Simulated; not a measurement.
**Charge state 0 of Lu_Li in LiCl (Fm-3m)**

One charge state (0) of a substitutional impurity in LiCl (Fm-3m), run in a cell of 32 host atoms with 1 Li taken out and 1 Lu put in.

Main program and level: unnamed code; plane-wave PAW DFT, LDA; relaxation and single points of a defect supercell.

## Step 1: Set-up

The cell holds 32 atoms: 15 Li, 1 Lu and 16 Cl. Its edges and angles: a = 8.598 Å, b = 8.598 Å, c = 8.598 Å, α = 109.5°, β = 109.5°, γ = 109.5°. It derives from LiCl (space group Fm-3m). Nearest the centre at fractional (0.250, 0.500, 0.250): Lu7 at 0.00 Å, Cl24 at 2.48 Å, Cl28 at 2.48 Å, Cl27 at 2.48 Å, Cl22 at 2.48 Å, Cl18 at 2.48 Å, Cl19 at 2.48 Å, Li2 at 3.51 Å.

The host's dielectric constants go in as inputs: 3.15 for the electrons alone, 9.35 with the ions, computed on the host (DFPT, PBEsol, on the LDA cell), and a cell off the functional's own equilibrium shifts the ionic part.

The cell's shortest repeat is 8.6 Å.

The total moment is held at 2 μB.

## Step 2: Relaxation, LDA

Random displacements of about 0.08 Å break the site symmetry at the start, so that the relaxation can reach a distorted minimum if there is one. Forces are taken at the zone centre alone. The moment is locked at 2 μB to get this spin state; other moments, where tried, are runs of their own.

Input file q0_M2.relax/input.yaml:

```yaml
crystal:
  lattice:
    - [-4.96421265, 4.96421265, 4.96421265]
    - [4.96421265, -4.96421265, 4.96421265]
    - [4.96421265, 4.96421265, -4.96421265]
  atoms:
    - { symbol: Li, position: [0.0, 0.0, 0.0] }
    - { symbol: Li, position: [0.0, 0.25, 0.75] }
    - { symbol: Li, position: [0.0, 0.5, 0.5] }
    - { symbol: Li, position: [0.0, 0.75, 0.25] }
    - { symbol: Li, position: [0.25, 0.0, 0.75] }
    - { symbol: Li, position: [0.25, 0.25, 0.5] }
    - { symbol: Li, position: [0.25, 0.5, 0.25] }
    - { symbol: Li, position: [0.25, 0.75, 0.0] }
    - { symbol: Li, position: [0.5, 0.0, 0.5] }
    - { symbol: Li, position: [0.5, 0.25, 0.25] }
    - { symbol: Li, position: [0.5, 0.5, 0.0] }
    - { symbol: Li, position: [0.5, 0.75, 0.75] }
    - { symbol: Li, position: [0.75, 0.0, 0.25] }
    - { symbol: Li, position: [0.75, 0.25, 0.0] }
    - { symbol: Li, position: [0.75, 0.5, 0.75] }
    - { symbol: Li, position: [0.75, 0.75, 0.5] }
    - { symbol: Cl, position: [0.0, 0.0, 0.5] }
    - { symbol: Cl, position: [0.0, 0.25, 0.25] }
    - { symbol: Cl, position: [0.0, 0.5, 0.0] }
    - { symbol: Cl, position: [0.0, 0.75, 0.75] }
    - { symbol: Cl, position: [0.25, 0.0, 0.25] }
    - { symbol: Cl, position: [0.25, 0.25, 0.0] }
    - { symbol: Cl, position: [0.25, 0.5, 0.75] }
    - { symbol: Cl, position: [0.25, 0.75, 0.5] }
    - { symbol: Cl, position: [0.5, 0.0, 0.0] }
    - { symbol: Cl, position: [0.5, 0.25, 0.75] }
    - { symbol: Cl, position: [0.5, 0.5, 0.5] }
    - { symbol: Cl, position: [0.5, 0.75, 0.25] }
    - { symbol: Cl, position: [0.75, 0.0, 0.75] }
    - { symbol: Cl, position: [0.75, 0.25, 0.5] }
    - { symbol: Cl, position: [0.75, 0.5, 0.25] }
    - { symbol: Cl, position: [0.75, 0.75, 0.0] }
  supercell: [1, 1, 1]
  defects: [{ substitution: { at: 6, symbol: Lu } }]
basis:
  ecutwfc: 420
  xc_grid: 2
hamiltonian:
  xc: lda
  pseudopotentials: { kind: paw, paw: { folder: soft_1 }, xc_functional: pbe }
kpoints:
  mp_grid: { grid: [1, 1, 1] }
magnetization:
  spin_polarized: true
  initial_magnetization: 2
  spin_locking: { lock_magnetization: hard }
scf:
  occupations: { method: fixed }
  max_iter: 100
output:
  forces: true
  charged_corrections: { epsilon: 3.15, static_epsilon: 9.35 }
relax:
  f_tol: 0.03
  max_steps: 80
  random_displacement: { amplitude: 0.08, seed: 1383 }
checkpoint:
  write: "../q0_M2.relax.run"
  compress: false
  write_wavefunctions: true
  write_every: 100000
```

The run is started by

```console
$ dft run input.yaml --threads 4 --pin off --max-ram 15073MiB --backend cpu --events-out ev --progress --plain --runs-dir out
```

Numbers of over 12 decimals in the logs are rounded to 6 here.

The program printed:

```text
[... repeated set-up lines and file paths are left out, and long positions are rounded to six places ...]
Engine: dft, x86_64-unknown-linux-gnu
Pseudopotentials: kind: paw
Pseudopotential: Li, paw, valence charge 3, recommended cutoff 420 eV (normal), soft_1/Li.paw
Pseudopotential: Lu, paw, valence charge 25, recommended cutoff 420 eV (normal), soft_1/Lu.paw
Pseudopotential: Cl, paw, valence charge 7, recommended cutoff 420 eV (normal), soft_1/Cl.paw
Functional definition: SPW92
  exchange = slater_x
  correlation = pw_c
Crystal: 32 atoms, lattice volume = 489.340 Å³
Basis set: ecut = 420 eV, 9597 PW (Γ), exchange–correlation on 120×120×120 points (8 copies of the dense FFT grid, shifted against one another)
Bands: 124, of which v1, the nominal top of the filled ones, is band 91 counted from 1 (90 counted from 0)
Symmetry: 1 space group operations
k-points: 1
Non-local potential: Li, projectors of the file, l = 0: 3, l = 1: 2, l = 2: 1
Non-local potential: Lu, projectors of the file, l = 0: 3, l = 1: 2, l = 2: 2, l = 3: 3
Non-local potential: Cl, projectors of the file, l = 0: 2, l = 1: 2, l = 2: 1
PAW form: soft (Blöchl's): semilocal exchange-correlation on the pseudo side does not see the compensation charge
PAW frozen core: Lu, regenerated for the run's functional, and the local potential with it (the file was generated under x = pbe(κ = 0.804, μ = 0.219515), c = pbe(β = 0.066725))
PAW frozen core: Cl, regenerated for the run's functional, and the local potential with it (the file was generated under x = pbe(κ = 0.804, μ = 0.219515), c = pbe(β = 0.066725))
PAW one-centre angular grid: Li, 110 points (default); XC on 64 Gauss nodes
PAW one-centre angular grid: Lu, 590 points (default); XC on 64 Gauss nodes
PAW one-centre angular grid: Cl, 110 points (default); XC on 64 Gauss nodes
Initial density: superposition of atomic densities (chi_scale 0.1, normalization cell, long waves kept (reshape's long-wave potential 0.25 eV rms))
Starting moments: Σ|m| = 2 μB on 32 of 32 sites
Initial wavefunctions: pseudopotential atomic-orbital guess
Functional: x = slater, c = lda
SCF iter   1: F=—  HF=-34329.454049 eV  |F-HF|=—  |Δ(HF+E_count)|=         —  Δρ=8.19e-2 (↑7.75e-2 ↓8.19e-2)  dr2=4.21e2  dr2_m=2.12e-1  M=2.000 μB ∫|m|=2.014 μB  β_m=0.30  ethr=3.10e-3  ⟨swp⟩=4.0  Hψ=888  notcnv=0  defer=58
preconditioner: auto → Resta (q_TF=auto, 2.314 Å⁻¹)  ε∞=3.4  [insulator: Δε(μ)=0.041 eV  Ē_g=12.262 eV  n_scr=86 (ndim 8)  ℏωp=19.1 eV  f_vac=0.000  ε∞_Penn≈3.4]
spin=Collinear: Resta preconditioning applied to the charge; magnetization (m = ρ↑ − ρ↓) channel mixes plain (no charge-response kernel on spin).
SCF iter   2: F=—  HF=-34281.023197 eV  |F-HF|=—  |Δ(HF+E_count)|=    4.84e1  Δρ=1.63e-2 (↑1.47e-2 ↓1.63e-2)  dr2=3.36e0  dr2_m=3.07e-1  M=2.000 μB ∫|m|=2.013 μB  β_m=0.31  ethr=3.10e-3  ⟨swp⟩=7.0  Hψ=550  notcnv=0  defer=61
SCF iter   3: F=—  HF=-34278.373759 eV  |F-HF|=—  |Δ(HF+E_count)|=    2.65e0  Δρ=1.37e-2 (↑1.25e-2 ↓1.37e-2)  dr2=2.40e0  dr2_m=1.42e-1  M=2.000 μB ∫|m|=2.013 μB  β_m=0.34  ethr=1.84e-3  ⟨swp⟩=3.5  Hψ=542  notcnv=0  defer=61
SCF iter   4: F=—  HF=-34277.975764 eV  |F-HF|=—  |Δ(HF+E_count)|=   3.98e-1  Δρ=6.96e-3 (↑5.17e-3 ↓6.96e-3)  dr2=5.13e-1  dr2_m=3.82e-2  M=2.000 μB ∫|m|=2.024 μB  β_m=0.53  ethr=1.32e-3  ⟨swp⟩=4.0  Hψ=461  notcnv=0  defer=61
SCF iter   5: F=—  HF=-34278.257422 eV  |F-HF|=—  |Δ(HF+E_count)|=   2.82e-1  Δρ=2.58e-3 (↑2.58e-3 ↓2.47e-3)  dr2=1.23e-1  dr2_m=1.54e-3  M=2.000 μB ∫|m|=2.054 μB  β_m=0.76  ethr=2.82e-4  ⟨swp⟩=4.5  Hψ=464  notcnv=0  defer=62
SCF iter   6: F=—  HF=-34278.300607 eV  |F-HF|=—  |Δ(HF+E_count)|=   4.32e-2  Δρ=1.09e-3 (↑1.09e-3 ↓6.60e-4)  dr2=1.64e-2  dr2_m=1.46e-3  M=2.000 μB ∫|m|=2.073 μB  β_m=0.71  ethr=6.77e-5  ⟨swp⟩=4.0  Hψ=457  notcnv=0  defer=62
SCF iter   7: F=—  HF=-34278.298777 eV  |F-HF|=—  |Δ(HF+E_count)|=   1.83e-3  Δρ=4.18e-4 (↑4.18e-4 ↓4.02e-4)  dr2=2.97e-3  dr2_m=3.61e-4  M=2.000 μB ∫|m|=2.077 μB  β_m=0.81  ethr=9.00e-6  ⟨swp⟩=4.0  Hψ=347  notcnv=0  defer=62
SCF iter   8: F=—  HF=-34278.299114 eV  |F-HF|=—  |Δ(HF+E_count)|=   3.36e-4  Δρ=3.28e-4 (↑3.28e-4 ↓1.78e-4)  dr2=9.94e-4  dr2_m=1.49e-4  M=2.000 μB ∫|m|=2.078 μB  β_m=0.77  ethr=1.63e-6  ⟨swp⟩=3.0  Hψ=407  notcnv=0  defer=62
SCF iter   9: F=—  HF=-34278.299038 eV  |F-HF|=—  |Δ(HF+E_count)|=   7.54e-5  Δρ=5.13e-5 (↑5.13e-5 ↓3.19e-5)  dr2=3.82e-5  dr2_m=2.58e-6  M=2.000 μB ∫|m|=2.079 μB  β_m=0.88  ethr=5.46e-7  ⟨swp⟩=2.5  Hψ=378  notcnv=0  defer=62
SCF iter  10: F=—  HF=-34278.299033 eV  |F-HF|=—  |Δ(HF+E_count)|=   5.52e-6  Δρ=1.30e-5 (↑1.30e-5 ↓5.82e-6)  dr2=1.79e-6  dr2_m=1.66e-7  M=2.000 μB ∫|m|=2.079 μB  β_m=0.94  ethr=1.24e-8  ⟨swp⟩=5.5  Hψ=793  notcnv=0
SCF iter  11: F=—  HF=-34278.299033 eV  |F-HF|=—  |Δ(HF+E_count)|=   2.56e-7  Δρ=1.43e-5 (↑1.43e-5 ↓1.73e-6)  dr2=1.03e-6  dr2_m=2.28e-7  M=2.000 μB ∫|m|=2.079 μB  β_m=0.97  ethr=9.81e-10  ⟨swp⟩=4.0  Hψ=639  notcnv=0
SCF iter  12: F=-34278.299033 eV  HF=-34278.299033 eV  |F-HF|=8.08e-8  |Δ(HF+E_count)|=   4.94e-8  Δρ=5.58e-6 (↑5.58e-6 ↓8.76e-7)  dr2=1.83e-7  dr2_m=3.38e-8  M=2.000 μB ∫|m|=2.079 μB  ethr=5.67e-10  ⟨swp⟩=3.0  Hψ=588  notcnv=0
SCF 1 converged in 12 iterations: F = -34278.299033 eV  dr2 = 1.83e-7
  greatest PAW one-centre occupation: 1.000 electrons in one spin orbital (limit 2), on the Li atom at site 11 (counted from 0), in its partial waves of l = 0
relax step   1: F+E_penalty+E_count = -34278.29903258 eV  Δ(F+E_penalty+E_count) = +0.000e0 eV  max|allowed force component| = 1.488e0 eV/Å  Δτ_max = 0.0000 Å  (12 SCF iters, dr2 threshold 2.25e-5 eV, accepted)
[... the SCF cycles and remarks between the steps are left out from here to the last step ...]
relax step   2: F+E_penalty+E_count = -34278.88016846 eV  Δ(F+E_penalty+E_count) = -5.811e-1 eV  max|allowed force component| = 2.227e-1 eV/Å  Δτ_max = 0.1618 Å  (7 SCF iters, dr2 threshold 1.00e-4 eV, accepted)
relax step   3: F+E_penalty+E_count = -34278.96416882 eV  Δ(F+E_penalty+E_count) = -8.400e-2 eV  max|allowed force component| = 1.036e-1 eV/Å  Δτ_max = 0.1549 Å  (8 SCF iters, dr2 threshold 3.10e-6 eV, accepted)
relax step   4: F+E_penalty+E_count = -34278.98671343 eV  Δ(F+E_penalty+E_count) = -2.254e-2 eV  max|allowed force component| = 4.455e-2 eV/Å  Δτ_max = 0.0458 Å  (9 SCF iters, accepted)
SCF iter   1: F=—  HF=-34278.994997 eV  |F-HF|=—  |Δ(HF+E_count)|=         —  Δρ=1.00e-3 (↑7.46e-4 ↓1.00e-3)  dr2=1.33e-2  dr2_m=5.07e-4  M=2.000 μB ∫|m|=2.054 μB  β_m=0.30  ethr=1.02e-4  ⟨swp⟩=5.0  Hψ=512  notcnv=0  defer=62
[...]
SCF iter   5: F=—  HF=-34278.993456 eV  |F-HF|=—  |Δ(HF+E_count)|=   6.20e-4  Δρ=1.60e-5 (↑1.60e-5 ↓1.21e-5)  dr2=2.57e-6  dr2_m=1.81e-7  M=2.000 μB ∫|m|=2.053 μB  β_m=0.78  ethr=1.30e-8  ⟨swp⟩=2.0  Hψ=374  notcnv=0  defer=56
SCF iter   6: F=—  HF=-34278.993458 eV  |F-HF|=—  |Δ(HF+E_count)|=   1.29e-6  Δρ=1.18e-5 (↑1.18e-5 ↓9.86e-6)  dr2=1.76e-6  dr2_m=3.69e-8  M=2.000 μB ∫|m|=2.053 μB  β_m=0.61  ethr=1.41e-9  ⟨swp⟩=3.0  Hψ=403  notcnv=0  defer=56
SCF iter   7: F=—  HF=-34278.993456 eV  |F-HF|=—  |Δ(HF+E_count)|=   1.62e-6  Δρ=3.04e-6 (↑3.04e-6 ↓2.91e-6)  dr2=1.35e-7  dr2_m=6.61e-10  M=2.000 μB ∫|m|=2.053 μB  β_m=0.77  ethr=9.65e-10  ⟨swp⟩=3.0  Hψ=388  notcnv=0  defer=56
iter 8 did not close the SCF: its close was put off for a magnetic moment that had not settled (scf_convergence_deferred on its scf_iter line)
SCF iter   8: F=-34278.993456 eV  HF=-34278.993456 eV  |F-HF|=5.97e-10  |Δ(HF+E_count)|=   3.36e-8  Δρ=7.18e-7 (↑7.18e-7 ↓4.73e-7)  dr2=3.65e-9  dr2_m=5.38e-10  M=2.000 μB ∫|m|=2.053 μB  β_m=0.87  ethr=5.49e-11  ⟨swp⟩=4.5  Hψ=752  notcnv=0
SCF iter   9: F=-34278.993456 eV  HF=-34278.993456 eV  |F-HF|=1.96e-10  |Δ(HF+E_count)|=  4.95e-10  Δρ=2.68e-7 (↑2.68e-7 ↓1.47e-7)  dr2=5.69e-10  dr2_m=6.78e-11  M=2.000 μB ∫|m|=2.053 μB  ethr=2.01e-12  ⟨swp⟩=1.0  Hψ=630  notcnv=0
SCF 5 converged in 9 iterations: F = -34278.993456 eV  dr2 = 5.69e-10
relax step   5: F+E_penalty+E_count = -34278.99345602 eV  Δ(F+E_penalty+E_count) = -6.743e-3 eV  max|allowed force component| = 2.341e-2 eV/Å  Δτ_max = 0.0332 Å  (9 SCF iters, accepted)
NSCF: frozen V_eff on 1 k-points
the band table was solved once a step of the walk had ended and its energy, with any forces and stress, was formed, with the checks that follow a solve (1519 applications of the Hamiltonian). They found nothing against the state; [...]
SCF converged after 9 iterations
Stability checked in part: among states of this total moment the steps that led to this state did not find it unstable. No probe was made; neither looks for a lower state of another moment (fixed_total_moment; see scf.lower_state_search)
Magnetization: 2.0000 μB (92.0000 up, 90.0000 down)
Absolute magnetization: 2.0685 μB (∫|ρ↑−ρ↓|, with the PAW one-centre terms)
Spin contamination: 0.0020 ħ² per cell (⟨S²⟩ above its minimum at these occupations)
Per-site moments (μB) at R_I (Å): [(0.00336833, 1.014212), (0.00611816, 0.989021), (0.00309967, 1.009182), [... 29 left out ...]
Free energy (F): -34278.993456 eV
Harris-Foulkes:  -34278.993456 eV  (|F-HF|=1.96e-10)
Internal energy: -34278.993456 eV  (E = F + TS)
E sigma→0 (E₀):  -34278.993456 eV
Fermi energy:    8.788986 (↑ 8.788986, ↓ 3.241658) eV
--- Per-component energies (eV) ---
  E_band       = -1502.344312
  E_kinetic    = 3149.067829
  E_local      = -14159.844469  (includes V_loc(G=0)·N_el)
  E_nonlocal   = 927.681125
  E_hartree    = 5469.060349
  E_xc         = -2062.365740
  E_vxc        = -2312.419477  (∫ρ·V_xc dr)
  E_paw        = -17509.570560  (= ΣΔE_a)
  E_vpaw       = -44.955508  (= ΣTr[D̂ρ^β])
  E_aug_tail   = 0.005750  (compensation charges beyond the density's cutoff)
  E_ewald      = -10098.393881
  E_core_change = 5.366140  (= ΣΔE_core)
  E_smearing   = -0.000000  (= −TS)
  E_closure    = -0.000000  (closes the sum)
  Σ components = -34278.993456   (vs F -34278.993456, Δ=0.00e0)
--- Forces (eV/Å), atoms counted from 1 ---
  atom   1  Li    -0.00471730     0.00048777    -0.01107548
  atom   2  Li     0.00112305     0.00253007    -0.00583142
  atom   3  Li     0.01868217     0.02001051    -0.01353406
  atom   4  Li    -0.00552981     0.01656675     0.00169585
  atom   5  Li     0.00142401    -0.01047874    -0.00246889
  atom   6  Li     0.00770462     0.00080065     0.01215212
  atom   7  Lu     0.00958099    -0.01558888     0.00111751
  atom   8  Li     0.00292208    -0.00047378     0.00999066
  atom   9  Li     0.00302511    -0.00798197     0.00209593
  atom  10  Li     0.00614598    -0.00558313     0.00282817
  atom  11  Li    -0.00456122    -0.00800351    -0.00317522
  atom  12  Li     0.00718919     0.00644119    -0.00186707
  atom  13  Li    -0.00047816     0.00654428    -0.00099525
  atom  14  Li     0.01361074     0.00658325     0.01141818
  atom  15  Li     0.01580374     0.00363810     0.00119882
  atom  16  Li    -0.00194775    -0.00985031     0.00020718
  atom  17  Cl    -0.00062580    -0.00463534    -0.00001073
  atom  18  Cl    -0.02119825    -0.01322788     0.00469581
  atom  19  Cl    -0.00244586    -0.00826412    -0.02340973
  atom  20  Cl    -0.00483233    -0.00280498     0.00343854
  atom  21  Cl     0.00326777    -0.00191232    -0.00444894
  atom  22  Cl    -0.00540094     0.01865504    -0.00837585
  atom  23  Cl    -0.00662951    -0.00586347     0.00631849
  atom  24  Cl     0.00790143    -0.01139109     0.01669477
  atom  25  Cl    -0.01543123    -0.00288645    -0.00995839
  atom  26  Cl    -0.01132636     0.00802192    -0.00528145
  atom  27  Cl    -0.02311108     0.00746697     0.00704919
  atom  28  Cl     0.01005541     0.02029138     0.00096088
  atom  29  Cl    -0.00268047    -0.00029193     0.00942920
  atom  30  Cl    -0.00612872     0.00326335     0.00403591
  atom  31  Cl     0.00519719    -0.01056030    -0.00033321
  atom  32  Cl     0.00342154    -0.00147872    -0.00454241
  max |Σ_I F_I| component: 2.43e-5 eV/Å
--- Band table (eV) ---
  k-point 0 ↑: bands = ["-48.7844", "-39.1861", "-39.1833", "-39.1797", [... 116 left out ...] "13.1200", "13.1481", "13.1681", "13.1872"]
  k-point 0 ↓: bands = ["-48.5293", "-39.1844", "-39.1818", "-39.1777", [... 116 left out ...] "13.1895", "13.2117", "13.2142", "13.2178"]
--- Relaxed structure (5 steps of the walk, 5 accepted, 0 SCFs on fresh bases) ---
  F+E_penalty+E_count = -34278.99345602 eV   max|allowed force component| = 2.341e-2 eV/Å
  atoms:
    - { symbol: Li, position: [0.002738, -0.002652, -3.011503352786521e-5] }
    - { symbol: Li, position: [-0.012803, 0.237123, 0.720723] }
    - { symbol: Li, position: [-0.003010, 0.500663, 0.498117] }
    - { symbol: Li, position: [0.011898, 0.737654, 0.247957] }
    - { symbol: Li, position: [0.252252, 0.000158, 0.750508] }
    - { symbol: Li, position: [0.250450, 0.244211, 0.500365] }
    - { symbol: Lu, position: [0.252345, 0.499299, 0.250172] }
    - { symbol: Li, position: [0.250000, 0.753331, -0.002245] }
    - { symbol: Li, position: [0.502264, 0.005000, 0.501376] }
    - { symbol: Li, position: [0.487094, 0.264234, 0.250278] }
    - { symbol: Li, position: [0.506453, 0.501087, 8.843993510539161e-6] }
    - { symbol: Li, position: [0.515069, 0.764813, 0.778595] }
    - { symbol: Li, position: [0.750871, 0.000204, 0.249610] }
    - { symbol: Li, position: [0.744064, 0.247444, -0.003350] }
    - { symbol: Li, position: [0.751623, 0.499174, 0.748779] }
    - { symbol: Li, position: [0.757252, 0.750771, 0.501937] }
    - { symbol: Cl, position: [0.000200, -0.006063, 0.493294] }
    - { symbol: Cl, position: [-0.009850, 0.239329, 0.251307] }
    - { symbol: Cl, position: [-0.010187, 0.484166, -0.028759] }
    - { symbol: Cl, position: [0.001253, 0.750440, 0.750131] }
    - { symbol: Cl, position: [0.251622, -0.000392, 0.250069] }
    - { symbol: Cl, position: [0.232319, 0.237409, -0.032868] }
    - { symbol: Cl, position: [0.251123, 0.500714, 0.750251] }
    - { symbol: Cl, position: [0.268646, 0.762519, 0.530086] }
    - { symbol: Cl, position: [0.502105, 0.007262, 0.007229] }
    - { symbol: Cl, position: [0.501291, 0.251033, 0.750024] }
    - { symbol: Cl, position: [0.514278, 0.519350, 0.532410] }
    - { symbol: Cl, position: [0.512350, 0.761456, 0.249094] }
    - { symbol: Cl, position: [0.751042, 0.000785, 0.750279] }
    - { symbol: Cl, position: [0.745050, 0.250090, 0.493676] }
    - { symbol: Cl, position: [0.751978, 0.500105, 0.249767] }
    - { symbol: Cl, position: [0.757749, 0.751707, 0.006504] }
```

Elapsed: 5.3 s, on 4 threads of AMD EPYC 9R45, shared host; peak memory 0.75 GiB.

The steps of the relaxation:

```
step  energy less that of the first step (eV)  largest force component (eV/Å)
   1                                   0.0000                          1.4877
   2                                  -0.5811                          0.2227
   3                                  -0.6651                          0.1036
   4                                  -0.6877                          0.0446
   5                                  -0.6944                          0.0234
```

The atoms that moved most (Å, from the sites as typed, ahead of the random displacement, the mean shift of all atoms taken out):

```
atom      dx      dy      dz  length
Cl22  -0.133  -0.192   0.004   0.234
Cl27   0.191   0.132  -0.003   0.232
Cl24   0.124   0.176  -0.003   0.215
 Li2  -0.141  -0.148   0.009   0.205
Cl19  -0.166  -0.118   0.005   0.204
Li12   0.146   0.140  -0.002   0.202
Li10   0.141  -0.137  -0.004   0.197
 Li4  -0.126   0.107  -0.001   0.165
```

The relaxed structure:

```xyz
32
Lattice="-4.9642 4.9642 4.9642 4.9642 -4.9642 4.9642 4.9642 4.9642 -4.9642" Properties=species:S:1:pos:R:3 pbc="T T T"
Li   -0.0269    0.0266    0.0006
Li    4.8185    2.3371   -2.4642
Li    4.9731   -0.0276   -0.0023
Li    4.8337   -2.3719    2.4900
Li    2.4742    4.9771   -2.4727
Li    2.4529    2.5149   -0.0283
Lu    2.4678    0.0160    2.4894
Li    2.4875   -2.5098    4.9919
Li    0.0204    4.9575    0.0292
Li    0.1361    2.3488    2.4873
Li   -0.0266    0.0267    5.0016
Li    5.1049    2.6253    2.4885
Li   -2.4874    4.9656    2.4894
Li   -2.4820    2.4487    4.9387
Li    2.4639    4.9703    2.4921
Li    2.4595    2.5239    4.9944
Cl    2.4177    2.4799   -2.4779
Cl    2.4845    0.0106   -0.1084
Cl    2.3113   -2.5968    2.4957
Cl    7.4429    0.0047    0.0078
Cl   -0.0097    2.4924    0.0058
Cl   -0.1379   -0.1884    2.4950
Cl    4.9634    2.4854    0.0079
Cl    5.0831    0.1798    2.4875
Cl   -2.4206    2.4924    2.4927
Cl    2.4809    4.9656    0.0114
Cl    2.6682    2.6178    2.4882
Cl    2.4732   -0.0001    5.0869
Cl    0.0001    7.4490    0.0077
Cl   -0.0064    4.9078    2.4894
Cl   -0.0105    2.4902    4.9757
Cl    0.0023    0.0623    7.4610
```

The largest force component ends at 0.0234 eV/Å, within the tolerance of 0.03 eV/Å. The energy fell by 0.69 eV, counted from the randomly displaced start.

Neighbours of Lu7 at the end:

```
atom  distance (Å)
Cl28         2.598
Cl18         2.598
Cl27         2.610
Cl22         2.614
Cl19         2.618
Cl24         2.620
Li10         3.298
 Li4         3.361
```

(Continued in part 2 of 2.)

[Logs are printed without paths, hosts, clocks, repeated set-up lines and the standing remarks that a program may print on its own settings, such as how far it seeks lower states.]

[Hosts, paths, dates, database ids (printed as entryN), source tags and the programs' standing remarks are cut or masked in the printed files.]

[A defect's name tells the site on which it was built; relaxed atoms can leave that site.]

[For some hosts the program warned that the k-mesh of the response run may be too coarse for force constants and the static dielectric constant; such warnings are not shown here.]
